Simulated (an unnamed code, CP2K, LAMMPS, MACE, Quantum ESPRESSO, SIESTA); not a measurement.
**Amorphous 68HfO2-32Y2O3 (mol %) (91 atoms): relaxed, then solved by several programs**

Aim: relax amorphous 68HfO2-32Y2O3 (mol %) (91 atoms), then compare forces, pressure and levels from several programs at that geometry.

These are calculated values.

### Step 1. Set-up

The cell holds 91 atoms (17 Hf, 16 Y and 58 O), with edges of 11.06, 11.06 and 11.06 Å. Recipe: 91 atoms (17 Zr, 16 Er, 58 O) placed at random at 6.34 g/cm³, melted at 5000 K for 10 ps at fixed volume with the Morse and Coulomb pair potential with partial charges (Pedone, Malavasi, Menziani, Cormack and Segre, J. Phys. Chem. B 110, 11780 (2006)). Quenched from 5000 K to 300 K at 50 K/ps and fixed volume, held 5 ps, then minimised at fixed cell. Then Zr was replaced by Hf, Er was replaced by Y (the potential has no terms for the new elements, so the cell is a start for a DFT relaxation). Then the atoms were relaxed with MACE MPA-0 medium in the fixed cell. Then the atoms were relaxed with CP2K double zeta, PBE.

### Step 2. The relaxation

CP2K double zeta (DZVP-MOLOPT-SR, GTH-PBE potentials, 480 Ry; k-points Γ) took 14 geometry steps and reached its thresholds. It started from the geometry that MACE MPA-0 medium had relaxed.

```csv
,before,after
energy (meV/atom),0,-3.5
Hf-O bonds under 2.82 Å,100 at 2.138 Å,100 at 2.136 Å
Y-O bonds under 3.00 Å,93 at 2.357 Å,93 at 2.357 Å
```

Atoms moved by 0.04 Å r.m.s. and 0.08 Å at most, with the common shift taken off.

### Step 3. Local order after relaxation

Density 6.62 g/cm³, 14.85 Å³ an atom.

Pair distribution functions g(r), in bins of 0.2 Å:

```
r (Å)  total   O-O  O-Hf   O-Y  Hf-Hf  Hf-Y   Y-Y
 1.90   0.23  0.00  0.98  0.00   0.00  0.00  0.00
 2.10   2.12  0.00  8.45  0.49   0.00  0.00  0.00
 2.30   2.10  0.00  2.15  7.09   0.00  0.00  0.00
 2.50   0.53  0.20  0.36  1.62   0.00  0.00  0.00
 2.70   0.79  1.64  0.07  0.47   0.00  0.00  0.00
 2.90   1.03  2.44  0.00  0.14   0.00  0.00  0.00
 3.10   1.08  2.23  0.11  0.60   0.37  0.00  0.00
 3.30   0.98  1.66  0.15  0.31   2.41  1.44  0.78
 3.50   0.97  1.18  0.27  0.47   0.88  2.93  3.37
 3.70   1.06  0.68  0.92  0.63   2.44  3.31  3.71
 3.90   1.14  0.72  1.11  1.17   3.21  2.48  1.67
 4.10   0.80  0.66  0.92  0.76   1.33  1.06  0.98
 4.30   1.05  0.91  1.41  1.06   0.40  1.07  0.69
 4.50   0.93  0.51  1.58  1.20   0.18  0.77  0.83
 4.70   0.89  0.71  1.19  1.15   0.83  0.36  0.19
 4.90   1.06  0.84  1.48  1.30   0.46  0.58  0.70
 5.10   0.95  0.85  1.11  1.25   0.43  0.53  0.48
 5.30   1.07  1.19  0.86  1.25   1.19  0.77  0.44
```

Bonds by pair of elements; cutoffs follow the first minimum of g(r), held within bounds set by covalent radii, and pairs that aren't listed don't count as bonded:

```csv
pair A-B,cutoff (Å),bonds,mean length (Å),spread (Å),shortest (Å),B about A,A about B
O-Hf,2.82,100,2.14,0.125,1.93,1.72,5.88
O-Y,3,93,2.36,0.151,2.15,1.60,5.81
```

How many atoms have how many bonded neighbours:

```
element  mean  2   3   4  5   6  7
     Hf  5.88  0   0   0  2  15  0
      O  3.33  1  37  20  0   0  0
      Y  5.81  0   0   0  5   9  2
```

Bond angles, per cent of each kind in bins of 5°:

```
angle (°)  O-Hf-O  O-Y-O  Hf-O-Y  Y-O-Y  Hf-O-Hf
    65–70     1.6    6.2     0.0    0.0      0.0
    70–75     3.7   11.9     0.0    0.0      0.0
    75–80    10.2   11.0     0.0    1.7      0.0
    80–85    12.2    5.7     0.8    3.5      0.0
    85–90    15.5    7.5     2.5    1.7      0.0
    90–95     8.6    8.8     5.7   13.8      5.8
   95–100    12.2    7.0    18.9   20.7     13.5
  100–105     6.1    4.9    13.9   13.8     13.5
  105–110     2.9    3.1    12.3    8.6      3.9
  110–115     0.8    2.6     7.4   12.1      1.9
  115–120     2.0    5.7     9.8    8.6      7.7
  120–125     3.3    2.6     7.4    3.5      3.9
  125–130     0.8    1.3     6.6    5.2     13.5
  130–135     1.2    2.6     4.9    3.5      9.6
  135–140     1.2    2.6     3.3    0.0      9.6
  140–145     1.2    4.4     2.5    1.7      5.8
  145–150     0.8    2.2     1.6    1.7      3.9
  150–155     0.4    3.1     1.6    0.0      3.9
  155–160     3.7    1.8     0.0    0.0      1.9
  160–165     3.3    2.2     0.0    0.0      1.9
  165–170     3.3    0.9     0.8    0.0      0.0
  170–175     3.7    0.9     0.0    0.0      0.0
  175–180     1.2    0.9     0.0    0.0      0.0
```

Bond angles (no mean is given where the spread exceeds 20°):

| angle | count | mean (°) | spread (°) |
| --- | --- | --- | --- |
| O-Hf-O | 245 | - | - |
| O-Y-O | 227 | - | - |
| Hf-O-Y | 122 | 112 | 16 |
| Y-O-Y | 58 | 106 | 14.3 |
| Hf-O-Hf | 52 | 121 | 18.7 |

Bond length by coordination (bonds to H left out):

```csv
element,coordination,atoms,mean bond length (Å)
Hf,5,2,2.09
Hf,6,15,2.14
O,2,1,2.07
O,3,37,2.18
O,4,20,2.33
Y,5,5,2.31
Y,6,9,2.35
Y,7,2,2.46
```

First main peaks of g(r), for some of the pairs, lie near 2.9 Å (O-O), 2.1 Å (O-Hf), 2.3 Å (O-Y), 3.7 Å (Hf-Y) and 3.6 Å (Y-Y). Counting bonds as in the table, 88 % of Hf atoms have 6, 64 % of O atoms have 3 and 56 % of Y atoms have 6 bonded neighbours.

### Step 4. The plane-wave reference

Quantum ESPRESSO 7.5: Kohn-Sham DFT, PBE, SSSP efficiency 1.3.0 pseudopotentials, plane waves. Its input for the relaxed cell:

```
&control
  calculation = 'scf'
  pseudo_dir = './pseudo'
  outdir = './tmp'
  disk_io = 'none'
  tprnfor = .true.
  tstress = .true.
/
&system
  ibrav = 0
  nat = 91
  ntyp = 3
  ecutwfc = 60
  ecutrho = 480
  nosym = .true.
  occupations = 'smearing'
  smearing = 'fd'
  degauss = 0.003675
/
&electrons
  conv_thr = 4.5e-07
  electron_maxstep = 100
  mixing_beta = 0.4
  mixing_mode = 'plain'
  diagonalization = 'david'
/
ATOMIC_SPECIES
Hf 178.490 Hf.upf
Y 88.906 Y.upf
O 15.999 O.upf
CELL_PARAMETERS angstrom
11.05530 0.00000 0.00000
0.00000 11.05530 0.00000
0.00000 0.00000 11.05530
ATOMIC_POSITIONS crystal
Hf 0.15833 0.86588 0.17376
Hf 0.78406 0.13536 0.29231
Hf 0.35693 0.04273 0.39874
[... 86 atom lines left out ...]
O 0.44776 0.70657 0.16050
O 0.04549 0.21223 0.94645
K_POINTS gamma
```

Elapsed: 3.4 min, on 8 MPI ranks of Arm Neoverse V2, shared host; peak memory 5.1 GiB.

### Step 5. All levels at this geometry

CPU times are from a shared host and are rough.

```
            level                    basis or training data  k-points  own r.m.s. force (meV/Å)  difference from the reference (meV/Å)  pressure (GPa)  Kohn-Sham gap (eV)  CPU time  memory (GiB)
          QE, PBE   plane waves, SSSP efficiency, 60/480 Ry         Γ                       130                                      -           -6.09                3.75    28 min           5.1
  SIESTA DZP, PBE  DZP orbitals, shift 0.01 Ry, mesh 400 Ry         Γ                       214                                    111           -5.24                3.74         -             -
MACE MPA-0 medium        trained on PBE(+U) plane-wave data         -                       149                                    108           -5.48                   -         -             -
```

The gap is the spacing of the highest filled and lowest empty Kohn-Sham level on the mesh; a dash marks partly filled levels, a spacing under 0.15 eV or a method without such levels.

### Step 6. What came out

Relaxation in the fixed cell lowers the energy by 3 meV/atom at its own level and moves atoms by up to 0.08 Å. The reference finds an r.m.s. force of 130 meV/Å there and a pressure of -6.09 GPa, at a geometry that CP2K double zeta made. Forces differ from the reference's by 108 meV/Å (MACE MPA-0 medium) and 111 meV/Å (SIESTA DZP, PBE).

CP2K double zeta is at its own minimum here, so the reference's force is itself a measure of how the two differ. Pressures lie +0.6 GPa (MACE MPA-0 medium) and +0.8 GPa (SIESTA DZP, PBE) from the reference's. The highest filled and lowest empty levels lie 3.75 eV apart in the reference, against 3.74 eV in SIESTA DZP, PBE. Counting bonds as in the table, 88 % of Hf atoms have 6, 64 % of O atoms have 3 and 56 % of Y atoms have 6 bonded neighbours.

Caveats: The density was set by the recipe and held. One sample of a disordered cell; defect or tail levels can set the gap. Gaps are read on the mesh, which holds the band edges only if they fold onto it, and semilocal functionals tend to put them under measured ones. The quench rate of 50 K/ps is many orders above laboratory rates, so the cell is likely richer in defects and strain than a real sample. The reference samples only Γ, in a cell whose shortest periodic width is 11 Å. Spin–orbit coupling is left out, which matters for the levels of the heavy elements. The plane-wave runs aren't exact: their cutoffs and mesh weren't converged further here. SIESTA's automatically made basis is far from complete, and its potentials were converted by us (checked for H, C, O, Si, Ge and Ca alone). Where levels are smeared, the DFT runs use Fermi–Dirac occupations at 580 K (0.05 eV), and energies are free energies.

[Logs are printed without paths, hosts, clocks, repeated set-up lines and the standing remarks that a program may print on its own settings, such as how far it seeks lower states.]

[Hosts, paths, dates, database ids (printed as entryN), source tags and the programs' standing remarks are cut or masked in the printed files.]
